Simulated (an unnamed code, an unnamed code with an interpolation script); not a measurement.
# Settings in Wannier-interpolated G0W0: In2O3 (R-3c)

How do the Wannier model and the GW settings move the interpolated bands of In2O3 (R-3c)?

Main program and level: unnamed code; maximally localised Wannier functions, LDA, plane waves, PAW; PAW set soft_1.

Most raw output is cut from this account.

### 1. Set-up

The structure is trigonal, space group R-3c (No. 167). Conventional cell: a = 5.487 Å, b = 5.487 Å, c = 14.510 Å, α = 90.00°, β = 90.00°, γ = 120.00°. Nearest to In lie 6 O at 2.12 to 2.26 Å. Nearest to O lie 4 In at 2.12 to 2.26 Å. Farther neighbours and most contacts between anions are not listed.

The cell and positions come from the Crystallography Open Database and are kept as given unless a step says otherwise. This is not the form that In2O3 usually takes at ambient conditions.

### 2. Wannier model on 8×8×8

Localised functions give a small Hamiltonian that interpolates between mesh points at no cost.

Input file input.yaml:

```yaml
crystal:
  lattice:
    - [2.7435, 1.58396046, 4.83666667]
    - [-2.7435, 1.58396046, 4.83666667]
    - [0.0, -3.16792093, 4.83666667]
  atoms:
    - { symbol: In, position: [0.35731, 0.35731, 0.35731] }
    - { symbol: In, position: [0.14269, 0.14269, 0.14269] }
    - { symbol: In, position: [0.64269, 0.64269, 0.64269] }
    - { symbol: In, position: [0.85731, 0.85731, 0.85731] }
    - { symbol: O, position: [0.548, 0.952, 0.25] }
    - { symbol: O, position: [0.25, 0.548, 0.952] }
    - { symbol: O, position: [0.952, 0.25, 0.548] }
    - { symbol: O, position: [0.452, 0.048, 0.75] }
    - { symbol: O, position: [0.75, 0.452, 0.048] }
    - { symbol: O, position: [0.048, 0.75, 0.452] }
kpoints:
  mp_grid: { grid: [4, 4, 4] }
hamiltonian:
  xc: lda
  pseudopotentials: { kind: paw, paw: { folder: soft_1 }, xc_functional: pbe }
scf:
  occupations: { method: fixed }
  n_extra_bands: 67
output:
  wannier:
    kmesh: [8, 8, 8]
    projections:
      - { species: In, l: s, shell: 5 }
      - { species: In, l: p, shell: 5 }
      - { species: O, l: p, shell: 2 }
    minimise: true
    write_hr: true
    seedname: w
    conv_tol: 1.0e-06
    max_iter: 20000
    stability_check: false
    disentanglement:
      window: [2.69, 23.26]
      frozen_window: [2.69, 12.81]
      conv_tol: 1.0e-08
```

The run is started by

```bash
$ dft run input.yaml --threads 3 --pin off --max-ram 92160MiB --backend cuda --events-out ev --progress --plain --runs-dir out --devices 1 --max-vram 13GiB
```

Run time: 40 s. Hardware: 1 × NVIDIA H100 80GB HBM3 (shared by 6 runs) with 3 threads of AMD EPYC 7R13 (Zen 3), shared host; peak memory 1.9 GiB; 49 s of CPU time.

This step gave:

| Property | Result |
| --- | --- |
| gauge-invariant spread | 58.06 Å² |
| diagonal spread | 0.03382 Å² |
| off-diagonal spread | 7.018 Å² |
| total spread | 65.11 Å² |
| least projectability | 0.1922 |
| localisation steps | 249 |
| disentanglement steps | 153 |
| r.m.s. interpolation error | 4.57e-4 eV |
| r.m.s. error near the gap | 3.68e-4 eV |

Near the gap the model misses directly solved bands by 0.4 meV r.m.s. and by 3 meV at most in the window tested. This tests the starting bands, not the corrections carried with them.

### 3. Wannier model on 4×4×4

input.yaml, as its differences from that of step 2:

```diff
@@ -26,3 +26,3 @@
   wannier:
-    kmesh: [8, 8, 8]
+    kmesh: [4, 4, 4]
     projections:
```

Elapsed: 14 s, on 1 × NVIDIA H100 80GB HBM3 (shared by 6 runs) with 3 threads; peak memory 1.1 GiB.

Numbers from this step:

- gauge-invariant spread: 47.78 Å²
- diagonal spread: 0.02836 Å²
- off-diagonal spread: 6.885 Å²
- total spread: 54.70 Å²
- least projectability: 0.3652
- localisation steps: 96
- disentanglement steps: 60
- r.m.s. interpolation error: 0.003237 eV
- r.m.s. error near the gap: 0.002611 eV

Near the gap the model misses directly solved bands by 2.6 meV r.m.s. and by 15 meV at most in the window tested. This tests the starting bands, not the corrections carried with them.

Frozen up to 4.18 eV; above it the model need not follow the bands. Electronic bands along the path, in eV, zero at the valence-band top; v1 is the highest filled band, c1 the lowest empty one:

```
     point     v4     v3     v2     v1    c1    c2    c3    c4
         Γ  -0.28  -0.28  -0.05  -0.05  1.18  5.41  6.07  7.16
   halfway  -0.24  -0.24  -0.08  -0.08  2.57  5.26  6.30  7.22
         T  -0.20  -0.20  -0.20  -0.20  4.35  4.35  7.04  7.04
   halfway  -0.55  -0.55  -0.22  -0.22  4.85  4.85  6.65  6.65
        H2  -0.35  -0.35  -0.16  -0.16  5.52  5.52  5.80  5.80
jump to H0  -0.35  -0.35  -0.16  -0.16  5.52  5.52  5.80  5.80
   halfway  -0.38  -0.38  -0.11  -0.11  5.05  5.05  5.82  5.82
         L  -0.78  -0.78  -0.07  -0.07  4.89  4.89  5.75  5.75
   halfway  -0.42  -0.41  -0.18  -0.01  2.77  5.82  5.93  6.61
         Γ  -0.28  -0.28  -0.05  -0.05  1.18  5.41  6.07  7.16
   halfway  -0.50  -0.15  -0.14  -0.01  3.21  5.59  6.03  6.54
        S0  -0.46  -0.27  -0.22  -0.07  5.26  5.44  5.65  6.13
jump to S2  -0.46  -0.27  -0.22  -0.07  5.26  5.44  5.65  6.13
   halfway  -0.55  -0.31  -0.14  -0.05  5.16  5.40  6.24  6.35
         F  -0.56  -0.35  -0.09  -0.04  5.13  5.39  6.46  6.55
   halfway  -0.46  -0.31  -0.26  -0.07  3.08  5.89  5.98  6.82
         Γ  -0.28  -0.28  -0.05  -0.05  1.18  5.41  6.07  7.16
```

The same for Kohn-Sham, solved directly:

```
point     v4     v3     v2     v1    c1    c2    c3    c4
    Γ  -0.28  -0.28  -0.05  -0.05  1.18  5.41  6.07  7.16
    T  -0.20  -0.20  -0.20  -0.20  4.31  4.31  7.01  7.01
   H2  -0.35  -0.35  -0.16  -0.16  5.46  5.46  5.78  5.78
   H0  -0.35  -0.35  -0.16  -0.16  5.46  5.46  5.78  5.78
    L  -0.78  -0.78  -0.07  -0.07  4.86  4.86  5.72  5.72
    Γ  -0.28  -0.28  -0.05  -0.05  1.18  5.41  6.07  7.16
   S0  -0.46  -0.27  -0.22  -0.07  5.18  5.40  5.62  6.07
   S2  -0.46  -0.27  -0.22  -0.07  5.18  5.40  5.62  6.07
    F  -0.56  -0.35  -0.09  -0.04  5.09  5.39  6.33  6.43
    Γ  -0.28  -0.28  -0.05  -0.05  1.18  5.41  6.07  7.16
```

### 4. A faulty Wannier input

This step: maximally localised Wannier functions, LDA, plane waves, PAW.

input.yaml, as its differences from that of step 3:

```diff
@@ -35,3 +35,3 @@
     conv_tol: 1.0e-06
-    max_iter: 20000
+    max_iter: 3
     stability_check: false
```

The run is started by

```bash
$ dft run input.yaml --threads 3 --pin off --max-ram 92160MiB --backend cpu --events-out ev --progress --plain --runs-dir out
```

It took 0.1 s on 3 threads; peak memory 0.077 GiB.

The input was rejected at the start.

The program's message: “Error: invalid value for `output.wannier.max_iter`: must be ≥ 5; got 3”

The fault put into this input: too few iterations.

### 5. G0W0: 4×4×4 mesh, 424 empty bands, screening to 130 eV, PAW set soft_1 files

G0W0 replaces the xc potential by the self-energy, built once from these orbitals. Only a window of levels is corrected, while the sums run over the empty bands that the input names.

This step: G0W0 on LDA, plane waves, PAW; PAW set soft_1.

input.yaml, the sections that differ from step 4:

```yaml
scf:
  occupations: { method: fixed }
gw:
  n_empty_bands: 424
  ecut_chi: 130.0
  qp_bands: [v18, c1]
  screening: { model: contour_deformation }
# crystal, kpoints, hamiltonian: as in step 4
# output: removed
```

The run is started by

```bash
$ dft run input.yaml --threads 3 --pin off --max-ram 92160MiB --backend cuda --events-out ev --progress --plain --runs-dir out --devices 1 --max-vram 13GiB
```

Elapsed: 66 s, on 1 × NVIDIA H100 80GB HBM3 (shared by 6 runs) with 3 threads; peak memory 1.6 GiB.

The G0W0 gap on the mesh is 2.392 eV.

### 6. G0W0: 2×2×2 mesh, 424 empty bands, screening to 130 eV, PAW set soft_1 files

input.yaml, as its differences from that of step 5:

```diff
@@ -17,3 +17,3 @@
 kpoints:
-  mp_grid: { grid: [4, 4, 4] }
+  mp_grid: { grid: [2, 2, 2] }
 hamiltonian:
```

Run time: 14 s. Hardware: 1 × NVIDIA H100 80GB HBM3 (shared by 6 runs) with 3 threads; peak memory 1.2 GiB.

The G0W0 gap on the mesh is 2.166 eV.

### 7. G0W0: 4×4×4 mesh, 197 empty bands, screening to 78 eV, PAW set soft_1 files

input.yaml, as its differences from that of step 6:

```diff
@@ -17,3 +17,3 @@
 kpoints:
-  mp_grid: { grid: [2, 2, 2] }
+  mp_grid: { grid: [4, 4, 4] }
 hamiltonian:
@@ -24,4 +24,4 @@
 gw:
-  n_empty_bands: 424
-  ecut_chi: 130.0
+  n_empty_bands: 197
+  ecut_chi: 78
   qp_bands: [v18, c1]
```

Wall time 47 s (1 × NVIDIA H100 80GB HBM3 (shared by 6 runs) with 3 threads); peak memory 1.3 GiB; 62 s of CPU time.

The G0W0 gap on the mesh is 2.274 eV.

### 8. G0W0: 4×4×4 mesh, 424 empty bands, screening to 130 eV, plasmon pole, PAW set soft_1 files

input.yaml, as its differences from that of step 7:

```diff
@@ -24,5 +24,5 @@
 gw:
-  n_empty_bands: 197
-  ecut_chi: 78
+  n_empty_bands: 424
+  ecut_chi: 130.0
   qp_bands: [v18, c1]
-  screening: { model: contour_deformation }
+  screening: { model: godby_needs }
```

Wall time 2.5 min (1 × NVIDIA H100 80GB HBM3 (shared by 6 runs) with 3 threads); peak memory 3.3 GiB.

The G0W0 gap on the mesh is 2.418 eV.

### 9. Interpolated results

Times are wall times on 1 × NVIDIA H100 80GB HBM3 (shared by 6 runs) with 3 threads of AMD EPYC 7R13 (Zen 3), shared host, good to a factor of about two.

```
GW mesh  empty bands  cutoff (eV)            frequency  gap on mesh (eV)  gap over zone (eV)  direct gap (eV)  valence width (eV)  GW time
  4×4×4          424          130  contour deformation             2.392               2.378            2.422               5.859     66 s
  2×2×2          424          130  contour deformation             2.166               2.138            2.181               5.826     14 s
  4×4×4          197           78  contour deformation             2.274               2.258            2.285               5.926     47 s
  4×4×4          424          130         plasmon pole             2.418               2.403            2.436               6.168  2.5 min
```

### 10. Results

```
4×4×4 mesh, 424 empty bands, screening to 130 eV, PAW set soft_1 files               : 2.38 eV
2×2×2 mesh, 424 empty bands, screening to 130 eV, PAW set soft_1 files               : 2.14 eV
4×4×4 mesh, 197 empty bands, screening to 78 eV, PAW set soft_1 files                : 2.26 eV
4×4×4 mesh, 424 empty bands, screening to 130 eV, plasmon pole, PAW set soft_1 files : 2.40 eV
```

**Reading.** The largest change, −0.24 eV in the gap over the zone, comes with 2×2×2 mesh, 424 empty bands, screening to 130 eV, PAW set soft_1 files. The first run is a reference, not a converged one, and where a row moves several settings no single cause can be named. Rows on another GW mesh add that mesh's corrections to the bands of the one model. Coarser Wannier mesh (4×4×4): the miss near the gap goes from under 1 (the model on 8×8×8) to 3 meV and the total spread from 65.1 to 54.7 Å². With 2×2×2 mesh, 424 empty bands, screening to 130 eV, PAW set soft_1 files the gap over the zone moves by −0.24 eV and that on the mesh by −0.23 eV. With 4×4×4 mesh, 197 empty bands, screening to 78 eV, PAW set soft_1 files the gap over the zone moves by −0.12 eV and that on the mesh by −0.12 eV. With 4×4×4 mesh, 424 empty bands, screening to 130 eV, plasmon pole, PAW set soft_1 files the gap over the zone moves by +0.02 eV and that on the mesh by +0.03 eV. Gaps over the zone and on the mesh differ where an edge lies off the mesh, or where a GW run starts from another density: the starting gap over the zone is 1.175 eV, on the GW meshes it is 1.186 eV and 1.204 eV. The many-body steps are scalar-relativistic: spin-orbit coupling is not in them.

[Paths, hosts, dates, memory and timing lines, banners, echoed tables and standing remarks are left out of the program output.]

[Logs are printed without paths, hosts, clocks, repeated set-up lines and the standing remarks that a program may print on its own settings, such as how far it seeks lower states.]

[Runs of the session that timed out or met a known fault of the program may be left out.]

[Hosts, paths, dates, database ids (printed as entryN), source tags and the programs' standing remarks are cut or masked in the printed files.]
